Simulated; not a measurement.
# Na2MoO4 (Fd-3m): Na_i (6-fold void), q = +1, part 2 of 2

One charge state (+1) of a self-interstitial in Na2MoO4 (Fd-3m), run in a cell of 56 host atoms with 1 Na put in.

Plane-wave PAW DFT, PBEsol; relaxation and single points of a defect supercell at fixed charge in a uniform background.

So far: The structure; Geometry, PBEsol.

## (3) Levels and charges at this geometry

Level of this step: plane-wave PAW DFT, PBEsol; single point of a charged defect supercell on the structure relaxed with PBEsol.

The relaxed structure is kept and the sampling changed to a 2×2×2 shifted mesh. This run also reports how far each state near the gap is spread.

The sampling is now a 2×2×2 shifted mesh.

qp1.point/input.yaml reads:

```yaml
crystal:
  checkpoint: "../qp1.relax.run"
  host: checkpoint
total_charge: 1
basis:
  ecutwfc: 420
  xc_grid: 2
hamiltonian:
  xc: pbesol
kpoints:
  mp_grid: { grid: [2, 2, 2], shift: [0.5, 0.5, 0.5] }
scf:
  occupations: { method: fermi_dirac, width: 0.01 }
  max_iter: 60
output:
  forces: true
  eigenvalues: true
  charged_corrections:
    epsilon: 2.94
    static_epsilon: 6.43
    defect_position: [0.397476, 0.625, 0.352524]
  eigenstates: { localisation: true }
  populations: true
  band_densities: [{ bands: [v1, v1] }, { bands: [c1, c1] }]
  write_density: true
  write_potential: true
  volumetric_format: npy
  elf: true
checkpoint:
  read: "../qp1.relax.run"
  write: "../qp1.point.run"
  compress: false
  write_wavefunctions: false
  write_every: 100000
```

On the command line:

```sh
$ dft run input.yaml --threads 4 --pin off --max-ram 7536MiB --backend cpu --events-out ev --progress --plain --runs-dir out
```

Numbers of over 12 decimals in the logs are rounded to 6 here.

The log of the run:

```text
[...]
crystal.checkpoint: the structure is that of <dir>, a `relax` run, at its step 6: its result, under pbesol at a charge of 1 e; 57 atoms read, 0 with a starting moment; crystal.structure_sha256 for this input is
[...]
Crystal: 57 atoms, lattice volume = 750.032 Å³
Basis set: ecut = 420 eV, 14771 PW (Γ), exchange–correlation on 128×128×128 points (8 copies of the dense FFT grid, shifted against one another)
Bands: 285, of which v1, the nominal top of the filled ones, is band 228 counted from 1 (227 counted from 0)
Symmetry: 1 space group operations
[...]
k-points: 4 of 8 (time reversal used)
[...]
SCF iter   5: F=-82257.201583 eV  HF=-82257.201583 eV  |F-HF|=1.82e-9  |Δ(HF+E_count)|=   1.48e-8  Δρ=1.99e-6  dr2=3.54e-8  ethr=2.19e-11  ⟨swp⟩=7.0  Hψ=5832  notcnv=0
SCF 1 converged in 5 iterations: F = -82257.201583 eV  dr2 = 3.54e-8
[...]
SCF converged after 5 iterations
Free energy (F): -82257.201583 eV
[...]
Internal energy: -82257.201583 eV  (E = F + TS)
E sigma→0 (E₀):  -82257.201583 eV
Fermi energy:    6.440886 eV
[...]
--- Forces (eV/Å), atoms counted from 1 ---
  atom   1  Na    -0.00340663     0.00898649     0.00186998
  atom   2  Na     0.00325726     0.00033746    -0.00187027
  [... 1 atom left out ...]
  atom   4  Na    -0.00287969     0.00099386     0.00194457
  [... 15 atoms left out ...]
  atom  20  Mo     0.01486164    -0.01194369     0.01204158
  [... 1 atom left out ...]
  atom  22  Mo    -0.01277662     0.01121314    -0.01545470
  [... 3 atoms left out ...]
  atom  26  O      0.01376336    -0.00666266     0.01452730
  [... 3 atoms left out ...]
  atom  30  O     -0.01144903     0.01166426    -0.00423529
  [... 5 atoms left out ...]
  atom  36  O     -0.01348178     0.01122473    -0.01630237
  [... 5 atoms left out ...]
  atom  42  O      0.00508854    -0.01251406     0.01207803
  [... 6 atoms left out ...]
  atom  49  O     -0.01483694     0.00721465    -0.01493626
  [... 4 atoms left out ...]
  atom  54  O      0.01610772    -0.01210124     0.01400377
  [... 2 atoms left out ...]
  atom  57  Na    -0.00314256     0.00059713     0.00274215
  max |Σ_I F_I| component: 9.92e-5 eV/Å
--- Charged-cell corrections in eV (Makov–Payne, q = +1.000 e, ε = 2.940 of the electrons, 6.430 with the ions) ---
[...]
E_corr1          = +0.764750  (monopole, q²α_M/2εL)
  F Makov-Payne    = n/a  (the rows are of the electrons' constant alone; dft place-levels tells what screens the charge)
[...]
--- Band table (eV) ---
[...]
[... further k-points left out ...]
--- Löwdin populations: 57 sites ---
  site symbol       q [e]
     0     Na      8.2548
     1     Na      8.2447
  [... 1 atom left out ...]
     3     Na      8.2440
  [... 15 atoms left out ...]
    19     Mo     12.4663
  [... 1 atom left out ...]
    21     Mo     12.4663
  [... 3 atoms left out ...]
    25      O      6.6869
  [... 3 atoms left out ...]
    29      O      6.6889
  [... 5 atoms left out ...]
    35      O      6.6874
  [... 5 atoms left out ...]
    41      O      6.6892
  [... 6 atoms left out ...]
    48      O      6.6864
  [... 4 atoms left out ...]
    53      O      6.6868
  [... 2 atoms left out ...]
    56     Na      8.2401
  spilling = 0.004575 (of n_electrons = 456.000000)
--- Band densities, each state counted as filled ---
  window                                       electrons  max residual (eV)  cut levels
  bands: [v1, v1]                               2.000000            7.0e-10           0
  bands: [c1, c1]                               2.000000             5.0e-5           1
```

It took 22 s on 4 threads of Intel Xeon 6975P-C (Granite Rapids), shared host; peak memory 3.9 GiB.

Reading the cycles: dr2 is the Hartree energy of the density residual (eV), the measure of convergence; HF is the Harris–Foulkes estimate of the energy, which meets the free energy F at convergence.

Under PBEsol at a 2×2×2 shifted mesh the largest force component on this structure is 0.02 eV/Å.

From eigenstates.tsv, first k-point; energies on the run's zero. The participation number counts the atoms that a state is spread over, of 57; bands count from 0.

```csv
spin,band,energy (eV),occupation,participation,largest share on,share
both,222,4.311,2.00,30.5,O51,0.06
both,223,4.330,2.00,27.1,O51,0.07
both,224,4.341,2.00,23.5,O31,0.06
both,225,4.353,2.00,27.3,O48,0.05
both,226,4.390,2.00,19.1,O28,0.11
both,227,4.404,2.00,26.6,O52,0.06
both,228,8.473,0.00,6.6,Mo22,0.27
both,229,8.474,0.00,6.6,Mo20,0.27
both,230,8.665,0.00,6.5,Mo20,0.26
both,231,8.678,0.00,6.0,Mo22,0.27
both,232,8.977,0.00,16.5,Mo23,0.11
```

Under PBEsol at the first k-point of a 2×2×2 shifted mesh, the highest filled state is spread over 27 of 57 atoms, and the lowest empty one, 4.07 eV above it, is spread over 7 of 57 atoms.

Löwdin populations of the atoms near the centre, and their excess over far atoms of the same element, which can also hold differences between inequivalent host sites (the log counts sites from 0):

```csv
atom,distance from the centre (Å),electrons,excess
Na57,0.24,8.240,-0.014
O54,2.16,6.687,-0.003
O36,2.16,6.687,-0.002
O26,2.33,6.687,-0.003
O49,2.33,6.686,-0.003
Mo22,2.46,12.466,0.054
Mo20,2.47,12.466,0.054
O42,2.49,6.689,-0.001
```

Smooth density of the highest filled band in the ac plane at fractional y = 0.625, through the centre, with atoms of Na and O within 0.45 Å of it.

Values in units of 1e-2 Å⁻³, 13 rows by 16 columns, each cell a mean:
```
0.2 3.9 4.3 0.4 0.0 0.0 0.0 0.0 0.0 0.4 1.3 0.3 0.0 0.0 0.0 0.0
0.2 4.7 4.2 0.1 0.0 0.0 0.0 0.0 0.0 1.2 6.1 0.5 0.0 0.0 0.0 0.0
0.2 1.1 0.9 0.1 0.0 0.0 0.0 0.0 0.1 1.7 4.7 0.7 0.0 0.0 0.0 0.0
0.0 0.1 0.1 0.0 0.0 0.0 0.1 0.2 0.0 0.1 0.3 0.1 0.3 0.4 0.5 0.2
0.1 0.0 0.1 0.0 0.1 0.3 2.1 3.1 0.3 0.0 0.0 0.1 1.8 8.6 4.6 1.0
0.0 0.0 0.0 0.0 0.0 0.2 1.0 1.2 0.2 0.0 0.1 0.1 0.6 1.6 0.4 0.3
0.0 0.0 0.1 0.0 0.0 0.0 0.0 0.0 0.1 0.9 1.4 0.2 0.0 0.0 0.0 0.0
0.0 0.1 0.4 0.1 0.0 0.0 0.0 0.0 0.1 2.0 3.2 0.3 0.0 0.0 0.0 0.0
0.1 1.7 3.7 0.4 0.0 0.0 0.0 0.0 0.1 0.3 0.3 0.0 0.0 0.0 0.0 0.0
0.1 0.7 1.2 0.2 0.0 0.0 0.0 0.0 0.0 0.0 0.0 0.0 0.0 0.0 0.0 0.0
0.1 0.0 0.0 0.1 0.8 1.5 0.4 0.1 0.0 0.0 0.0 0.0 0.1 0.4 0.9 0.9
0.3 0.0 0.0 0.1 1.8 3.6 0.3 0.1 0.0 0.0 0.1 0.0 0.4 2.7 7.0 3.8
0.1 0.2 0.2 0.0 0.2 0.2 0.0 0.0 0.0 0.0 0.1 0.0 0.1 0.3 0.3 0.4
```
Columns run along a (9.1 Å), rows up along c (9.1 Å). Atoms in or near the plane, at fractional coordinates: Na at (0.12, 0.63), Na at (0.63, 0.12), Na at (0.38, 0.87), Na at (0.88, 0.38), O at (0.41, 0.62), O at (0.89, 0.11), O at (0.11, 0.89), O at (0.63, 0.41), O at (0.13, 0.34), O at (0.64, 0.86), O at (0.34, 0.12), O at (0.86, 0.64), Na at (0.38, 0.37).

Smooth density of the lowest empty band in the ac plane at fractional y = 0.625, through the centre, with atoms of Na and O within 0.45 Å of it.

Ten steps, logarithmic in the rise over the least value, from '_' (0.00 × 1e-2 Å⁻³) to '@' (7.88 × 1e-2 Å⁻³), each cell a mean:
```
..____________....______________________________..
__________________________________________________
____....______________________....________________
______________________________..__________________
__________________________________________________
__________________..::::..__________....__________
__________......__::++++--..______________________
______..__..::--::--%%%%++..________________..____
____..--::::--==++**@@@@**......__________....____
____..--::--==++**######==::::..__________..______
____....--====++++**==::..----..__________________
__..::--==========--::__..::::::----::____________
__..--==++++====--..________--##%%**==..__________
__..--++**++==::..::______..++%%@@##==::__________
..::--####++--..--==--..::==**##**++--..__________
--**%%%%##==::__..----..--++**##==..____________..
--**%%%%++..______....::==++++++==::____________..
::==++++--....____::--==========--::..____________
__......::--::__::==++++======--::....____________
______..::::::++++****++++==::::..________________
______......==%%@@##**++==--::==--__________..____
____________++@@@@++====--::..::..________....____
____________==**##==..::::..______________________
..__________::----::____....____________________..
```
Columns run along a (9.1 Å), rows up along c (9.1 Å). Atoms in or near the plane, at fractional coordinates: Na at (0.12, 0.63), Na at (0.63, 0.12), Na at (0.38, 0.87), Na at (0.88, 0.38), O at (0.41, 0.62), O at (0.89, 0.11), O at (0.11, 0.89), O at (0.63, 0.41), O at (0.13, 0.34), O at (0.64, 0.86), O at (0.34, 0.12), O at (0.86, 0.64), Na at (0.38, 0.37).

Electrostatic potential energy in the ac plane at fractional y = 0.625, through the centre, with atoms of Na and O within 0.45 Å of it. With pseudopotentials it is smooth inside the atoms' cores, unlike the true potential.

Ten even steps from '0' (-51 eV) to '9' (11 eV), each cell a mean:
```
8888999988899999999999998
8633699853489996689999999
9511499720069972149999999
9743699830279962148999999
9988999976789996578899999
9999999999999999988889999
9987899999999999988887899
9732589997579999998853379
9600289984248999999941169
9721489995359999999963479
9877899998789999999998899
9999999999999999999999999
9999999988889986699998889
9999999863479962379974368
9964699820068963379950038
9842489830169997799961148
9954699875689999999987689
9998999998999999999999999
9999999999999998899999999
9999999756999975479997679
9999999523799850038983138
9999999634899850048983137
8899999988999985579997568
7899999999999999999999988
```
Columns run along a (9.1 Å; values clipped at the 3rd and 97th percentile), rows up along c (9.1 Å). Atoms in or near the plane, at fractional coordinates: Na at (0.12, 0.63), Na at (0.63, 0.12), Na at (0.38, 0.87), Na at (0.88, 0.38), O at (0.41, 0.62), O at (0.89, 0.11), O at (0.11, 0.89), O at (0.63, 0.41), O at (0.13, 0.34), O at (0.64, 0.86), O at (0.34, 0.12), O at (0.86, 0.64), Na at (0.38, 0.37).

## (4) Summary of results

```yaml
charge: +1
total_moment: none, the run has no spin polarisation
energy_gained_in_the_first_finished_relaxation_of_this_state_as_set_up: 4.81 eV, from the start as set up
largest_displacement_from_the_places_given_at_the_start: 0.48 Å
neighbours_of_na57: O 2.30, O 2.30, O 2.31, O 2.31, O 2.33, O 2.33 Å
highest_filled_state_at_the_first_k_point: spread over 27 of 57 atoms
lowest_empty_state_at_the_first_k_point: 4.07 eV above it, spread over 7 of 57 atoms
```

In words: At charge +1 the cell relaxes by 4.81 eV from its start (a figure that depends in part on that start) in its first finished relaxation; after the last one (PBEsol) atoms stand up to 0.48 Å from the places given at the start; at the first k-point the highest filled state is spread over 27 of 57 atoms and the lowest empty one lies 4.07 eV above it. The energy fell by 4.806 eV from the randomly displaced start; against the sites as typed, Mo20 ends farthest off, by 0.48 Å, once the mean shift is taken out. Limits: PBEsol makes the gap too small and tends to spread out bound carriers.

[Logs are printed without paths, hosts, clocks, repeated set-up lines and the standing remarks that a program may print on its own settings, such as how far it seeks lower states.]

[Hosts, paths, dates, database ids (printed as entryN), source tags and the programs' standing remarks are cut or masked in the printed files.]

[A defect's name tells the site on which it was built; relaxed atoms can leave that site.]

[For some hosts the program warned that the k-mesh of the response run may be too coarse for force constants and the static dielectric constant; such warnings are not shown here.]
